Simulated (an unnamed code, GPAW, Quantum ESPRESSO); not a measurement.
# GaN: valence-band photoemission, part 4 of 9

What would valence photoemission of GaN look like, and what sets its shape?

unnamed code, Quantum ESPRESSO 7.5 and GPAW 26.7.0; DFT, PBEsol, plane-wave PAW, default files, scalar-relativistic (the session's first sound run).

So far. Step 4 (With LDA): At this level the gap is 1.73 eV on the path. Step 5 (The same cell in Quantum ESPRESSO): At this level the gap is 1.68 eV on the k-mesh of the self-consistent run, which can miss the band edges.

## Step 6: Quantum ESPRESSO: denser mesh

Level of this step: DFT, PBEsol, plane waves, ultrasoft GBRV pseudopotentials, scalar-relativistic (Quantum ESPRESSO).

The levels for the density of states are solved on the fixed potential, without another SCF cycle.

nscf.in reads:

```
&control
  calculation = 'nscf'
  prefix = 'pes'
  outdir = './tmp'
  pseudo_dir = './pp'
  verbosity = 'high'
/
&system
  ibrav = 0
  nat = 2
  ntyp = 2
  ecutwfc = 40.0
  ecutrho = 200.0
  occupations = 'smearing'
  nbnd = 20
  smearing = 'fd'
  degauss = 0.00147
/
&electrons
  conv_thr = 2e-09
  mixing_beta = 0.5
  electron_maxstep = 120
  diago_full_acc = .true.
/
ATOMIC_SPECIES
Ga 69.7230 ga_pbesol_v1.4.uspp.F.UPF
N 14.0070 n_pbesol_v1.2.uspp.F.UPF
CELL_PARAMETERS angstrom
 0.000000000 2.253500607 2.253500607
 2.253500607 0.000000000 2.253500607
 2.253500607 2.253500607 0.000000000
ATOMIC_POSITIONS crystal
Ga 0.000000000 0.000000000 0.000000000
N 0.250000000 0.250000000 0.250000000
K_POINTS automatic
16 16 16 0 0 0
```

On the command line:

```console
OMP_NUM_THREADS=1 mpirun -n 4 pw.x -nk 4 -in nscf.in > nscf.out
```

Output:

```text
[banner, memory and clock lines left out]
Program PWSCF v.7.5 starts

          URL

     Atomic positions and unit cell read from directory:
     ./tmp/pes.save/

     Message from routine setup:
     using ibrav=0 with symmetry is DISCOURAGED, use correct ibrav instead

     G-vector sticks info

     bravais-lattice index     =            0
     lattice parameter (alat)  =       6.0224  a.u.
     unit-cell volume          =     154.4542 (a.u.)^3
     number of atoms/cell      =            2
     number of atomic types    =            2
     number of electrons       =        24.00
     number of Kohn-Sham states=           20
     kinetic-energy cutoff     =      40.0000  Ry
     charge density cutoff     =     200.0000  Ry
     Exchange-correlation= SLA  PW   PSX  PSC
                           (   1   4  10   8   0   0   0)

     celldm(1)=   6.022427  celldm(2)=   0.000000  celldm(3)=   0.000000
     celldm(4)=   0.000000  celldm(5)=   0.000000  celldm(6)=   0.000000

     crystal axes: (cart. coord. in units of alat)
               a(1) = (   0.000000   0.707107   0.707107 )
               a(2) = (   0.707107   0.000000   0.707107 )
               a(3) = (   0.707107   0.707107   0.000000 )

     reciprocal axes: (cart. coord. in units 2 pi/alat)
               b(1) = ( -0.707107  0.707107  0.707107 )
               b(2) = (  0.707107 -0.707107  0.707107 )
               b(3) = (  0.707107  0.707107 -0.707107 )

     PseudoPot. # 1 for Ga read from file:
     ./pp/ga_pbesol_v1.4.uspp.F.UPF
     Pseudo is Ultrasoft + core correction, Zval = 19.0
     Generated by new atomic code, or converted to UPF format
     Using radial grid of  871 points,  6 beta functions with:
                l(1) =   0
                l(2) =   0
                l(3) =   1
                l(4) =   1
                l(5) =   2
                l(6) =   2
     Q(r) pseudized with  8 coefficients,  rinner =    1.250   1.250   1.250
                                                       1.250   1.250

     PseudoPot. # 2 for N  read from file:
     ./pp/n_pbesol_v1.2.uspp.F.UPF
     Pseudo is Ultrasoft + core correction, Zval =  5.0
     Generated by new atomic code, or converted to UPF format
     Using radial grid of  729 points,  4 beta functions with:
                l(1) =   0
                l(2) =   0
                l(3) =   1
                l(4) =   1
     Q(r) pseudized with  8 coefficients,  rinner =    0.900   0.900   0.900

     atomic species   valence    mass     pseudopotential
     Ga               19.00    69.72300     Ga( 1.00)
     N                 5.00    14.00700     N ( 1.00)

     24 Sym. Ops. (no inversion) found

                                    s                        frac. trans.

      isym =  1     identity

 cryst.   s( 1) = (     1          0          0      )
                  (     0          1          0      )
                  (     0          0          1      )

 cart.    s( 1) = (  1.0000000 -0.0000000  0.0000000 )
                  ( -0.0000000  1.0000000  0.0000000 )
                  ( -0.0000000  0.0000000  1.0000000 )

      isym =  2     180 deg rotation - cart. axis [0,0,1]

 cryst.   s( 2) = (     0          1         -1      )
                  (     1          0         -1      )
                  (     0          0         -1      )

 cart.    s( 2) = ( -1.0000000  0.0000000  0.0000000 )
                  (  0.0000000 -1.0000000  0.0000000 )
                  (  0.0000000 -0.0000000  1.0000000 )

      isym =  3     180 deg rotation - cart. axis [0,1,0]

 cryst.   s( 3) = (     0         -1          1      )
                  (     0         -1          0      )
                  (     1         -1          0      )

 cart.    s( 3) = ( -1.0000000 -0.0000000 -0.0000000 )
                  (  0.0000000  1.0000000 -0.0000000 )
                  (  0.0000000  0.0000000 -1.0000000 )

      isym =  4     180 deg rotation - cart. axis [1,0,0]

 cryst.   s( 4) = (    -1          0          0      )
                  (    -1          0          1      )
                  (    -1          1          0      )

 cart.    s( 4) = (  1.0000000  0.0000000 -0.0000000 )
                  ( -0.0000000 -1.0000000 -0.0000000 )
                  ( -0.0000000 -0.0000000 -1.0000000 )

      isym =  5     120 deg rotation - cart. axis [-1,-1,-1]

 cryst.   s( 5) = (     0          0          1      )
[...]
cart.    s( 5) = (  0.0000000  1.0000000 -0.0000000 )
[...]
isym =  6     120 deg rotation - cart. axis [-1,1,1]

 cryst.   s( 6) = (     1         -1          0      )
[...]
cart.    s( 6) = ( -0.0000000 -1.0000000 -0.0000000 )
[...]
isym =  7     120 deg rotation - cart. axis [1,1,-1]

 cryst.   s( 7) = (    -1          1          0      )
[...]
cart.    s( 7) = ( -0.0000000  1.0000000  0.0000000 )
[...]
isym =  8     120 deg rotation - cart. axis [1,-1,1]

 cryst.   s( 8) = (     0          0         -1      )
[...]
cart.    s( 8) = (  0.0000000 -1.0000000  0.0000000 )
[...]
isym =  9     120 deg rotation - cart. axis [1,1,1]

 cryst.   s( 9) = (     0          1          0      )
[...]
cart.    s( 9) = ( -0.0000000  0.0000000  1.0000000 )
[...]
isym = 10     120 deg rotation - cart. axis [-1,1,-1]

 cryst.   s(10) = (    -1          0          1      )
[...]
cart.    s(10) = (  0.0000000 -0.0000000  1.0000000 )
[...]
isym = 11     120 deg rotation - cart. axis [1,-1,-1]

 cryst.   s(11) = (     1          0         -1      )
[...]
cart.    s(11) = (  0.0000000  0.0000000 -1.0000000 )
[...]
isym = 12     120 deg rotation - cart. axis [-1,-1,1]

 cryst.   s(12) = (     0         -1          0      )
[...]
cart.    s(12) = ( -0.0000000 -0.0000000 -1.0000000 )
[...]
isym = 13     inv. 180 deg rotation - cart. axis [1,1,0]

 cryst.   s(13) = (     1          0         -1      )
[...]
cart.    s(13) = (  0.0000000 -1.0000000  0.0000000 )
[...]
isym = 14     inv. 180 deg rotation - cart. axis [1,-1,0]

 cryst.   s(14) = (     0          1          0      )
[...]
cart.    s(14) = ( -0.0000000  1.0000000  0.0000000 )
[...]
isym = 15     inv.  90 deg rotation - cart. axis [0,0,-1]

 cryst.   s(15) = (     0         -1          0      )
[...]
26.0861  29.7169  29.7169  33.9103

     occupation numbers
[...]
0.0000   0.0000   0.0000   0.0000

          k =-0.3536-0.3536 0.3536 (   652 PWs)   bands (ev):

[...]
occupation numbers
[...]
k = 0.0884 0.0000 0.0000 (   645 PWs)   bands (ev):

[...]
occupation numbers
[...]
k = 0.1326 0.0442-0.0442 (   653 PWs)   bands (ev):

[...]
occupation numbers
[...]
k = 0.1768 0.0884-0.0884 (   654 PWs)   bands (ev):

[...]
occupation numbers
[...]
k = 0.2210 0.1326-0.1326 (   649 PWs)   bands (ev):

[...]
occupation numbers
[...]
k = 0.2652 0.1768-0.1768 (   647 PWs)   bands (ev):

[...]
occupation numbers
[...]
k = 0.3094 0.2210-0.2210 (   649 PWs)   bands (ev):

[...]
occupation numbers
[...]
k = 0.3536 0.2652-0.2652 (   651 PWs)   bands (ev):

[...]
occupation numbers
[...]
k =-0.3094-0.3977 0.3977 (   654 PWs)   bands (ev):

[...]
k =-0.2652-0.3536 0.3536 (   654 PWs)   bands (ev):

[...]
k =-0.2210-0.3094 0.3094 (   654 PWs)   bands (ev):

[...]
k =-0.1768-0.2652 0.2652 (   655 PWs)   bands (ev):

[...]
k =-0.1326-0.2210 0.2210 (   649 PWs)   bands (ev):

[...]
k =-0.0884-0.1768 0.1768 (   650 PWs)   bands (ev):

[...]
k =-0.0442-0.1326 0.1326 (   653 PWs)   bands (ev):

[...]
k = 0.0000-0.0884 0.0884 (   644 PWs)   bands (ev):

[...]
k = 0.1768 0.0000 0.0000 (   665 PWs)   bands (ev):

[...]
k = 0.2210 0.0442-0.0442 (   663 PWs)   bands (ev):

[...]
k = 0.2652 0.0884-0.0884 (   656 PWs)   bands (ev):

[...]
k = 0.3094 0.1326-0.1326 (   648 PWs)   bands (ev):

[...]
k =-0.2652-0.4419 0.4419 (   659 PWs)   bands (ev):

[...]
k =-0.2210-0.3977 0.3977 (   663 PWs)   bands (ev):

[...]
k =-0.1768-0.3536 0.3536 (   660 PWs)   bands (ev):

[...]
k =-0.1326-0.3094 0.3094 (   651 PWs)   bands (ev):

[...]
k =-0.0884-0.2652 0.2652 (   645 PWs)   bands (ev):

[...]
k =-0.0442-0.2210 0.2210 (   651 PWs)   bands (ev):

[...]
k = 0.0000-0.1768 0.1768 (   658 PWs)   bands (ev):

[...]
k = 0.2652-0.0000 0.0000 (   653 PWs)   bands (ev):

[...]
k =-0.2210-0.4861 0.4861 (   663 PWs)   bands (ev):

[...]
k =-0.1768-0.4419 0.4419 (   667 PWs)   bands (ev):

[...]
k = 0.0000-0.2652 0.2652 (   648 PWs)   bands (ev):

[...]
k = 0.3536 0.0000 0.0000 (   649 PWs)   bands (ev):

[...]
k = 0.0000-0.3536 0.3536 (   656 PWs)   bands (ev):

[...]
k = 0.5303-0.0000 0.0000 (   660 PWs)   bands (ev):

[...]
k = 0.0000-0.5303 0.5303 (   670 PWs)   bands (ev):

[...]
k =-0.7071 0.0000 0.0000 (   652 PWs)   bands (ev):

[...]
k = 0.1768 0.0884 0.0000 (   655 PWs)   bands (ev):

[...]
k = 0.2652 0.0884 0.0000 (   660 PWs)   bands (ev):

[...]
k = 0.3536 0.1768-0.0884 (   650 PWs)   bands (ev):

[...]
k = 0.3977 0.2210-0.1326 (   654 PWs)   bands (ev):

[...]
k = 0.0000-0.1768 0.2652 (   653 PWs)   bands (ev):

[...]
k = 0.3536 0.0884-0.0000 (   655 PWs)   bands (ev):

[...]
k = 0.3977 0.1326-0.0442 (   657 PWs)   bands (ev):

[...]
k = 0.4419 0.1768-0.0884 (   662 PWs)   bands (ev):

[...]
k = 0.0000-0.2652 0.3536 (   654 PWs)   bands (ev):

[...]
k = 0.4419 0.0884 0.0000 (   659 PWs)   bands (ev):

[...]
k = 0.4861 0.1326-0.0442 (   659 PWs)   bands (ev):

[...]
k = 0.0000-0.3536 0.4419 (   668 PWs)   bands (ev):

[...]
k = 0.5303 0.0884 0.0000 (   658 PWs)   bands (ev):

[...]
k = 0.0000-0.5303 0.6187 (   664 PWs)   bands (ev):

[...]
k =-0.7071 0.0884 0.0000 (   662 PWs)   bands (ev):

[...]
k = 0.3536 0.1768 0.0000 (   652 PWs)   bands (ev):

[...]
k = 0.3977 0.2210-0.0442 (   655 PWs)   bands (ev):

[...]
k = 0.4419 0.1768-0.0000 (   660 PWs)   bands (ev):

[...]
k = 0.0000-0.2652 0.4419 (   657 PWs)   bands (ev):

[...]
k = 0.0000-0.3536 0.5303 (   665 PWs)   bands (ev):

[...]
k =-0.0884-0.5303 0.7071 (   662 PWs)   bands (ev):

[...]
k =-0.0442-0.4861 0.6629 (   666 PWs)   bands (ev):

[...]
k =-0.0000-0.4419 0.6187 (   664 PWs)   bands (ev):

[...]
k =-0.7071 0.1768-0.0000 (   666 PWs)   bands (ev):

[...]
k =-0.1768-0.4419 0.7071 (   662 PWs)   bands (ev):

[...]
occupation numbers
[...]
k =-0.1326-0.3977 0.6629 (   665 PWs)   bands (ev):

[...]
occupation numbers
[...]
k =-0.0884-0.3536 0.6187 (   664 PWs)   bands (ev):

[...]
occupation numbers
[...]
k =-0.0884-0.4419 0.7071 (   664 PWs)   bands (ev):

[...]
occupation numbers
[...]
k =-0.0442-0.3977 0.6629 (   668 PWs)   bands (ev):

[...]
25.7240  29.9092  34.0680  34.8954

     occupation numbers
[...]
0.0000   0.0000   0.0000   0.0000

          k = 0.0000-0.3536 0.6187 (   669 PWs)   bands (ev):

[...]
25.7885  29.5668  34.1067  34.9717

     occupation numbers
[...]
0.0000   0.0000   0.0000   0.0000

          k =-0.7071 0.2652 0.0000 (   670 PWs)   bands (ev):

   -81.7960 -81.7953 -81.7949  -4.1107  -2.5736  -2.5185  -2.3924  -2.3539
    -0.4422   4.8581   7.1127   7.1226  16.2306  18.7388  21.5577  21.7585
    25.5630  30.5964  33.8180  34.9623

     occupation numbers
     1.0000   1.0000   1.0000   1.0000   1.0000   1.0000   1.0000   1.0000
     1.0000   1.0000   1.0000   1.0000   0.0000   0.0000   0.0000   0.0000
     0.0000   0.0000   0.0000   0.0000

          k =-0.7071 0.3536 0.0000 (   684 PWs)   bands (ev):

   -81.7960 -81.7959 -81.7954  -4.1103  -2.5626  -2.5361  -2.3787  -2.3753
    -0.3997   4.9409   6.9527   6.9997  16.8096  19.0433  20.8838  21.6239
    25.8896  29.8057  34.2554  34.6619

     occupation numbers
     1.0000   1.0000   1.0000   1.0000   1.0000   1.0000   1.0000   1.0000
     1.0000   1.0000   1.0000   1.0000   0.0000   0.0000   0.0000   0.0000
     0.0000   0.0000   0.0000   0.0000

     the Fermi energy is    11.9624 ev
     (compare with:    11.8655 eV, computed in scf)

     XML data file, pseudopotentials, collected wavefunctions

```

Numbers from this step:

* Fermi energy: 11.96 eV

(Part 4 of 9 ends here.)

[Logs are printed without paths, hosts, clocks, repeated set-up lines and the standing remarks that a program may print on its own settings, such as how far it seeks lower states.]

[Hosts, paths, dates, database ids (printed as entryN), source tags and the programs' standing remarks are cut or masked in the printed files.]

[Maps of the electrostatic potential energy from the unnamed code leave out the sawtooth potential of an applied field or a dipole correction, so their vacuum need not be flat; work functions include it.]

[Peak lists hold at most the 14 tallest peaks of each spectrum; further lines can be left out.]
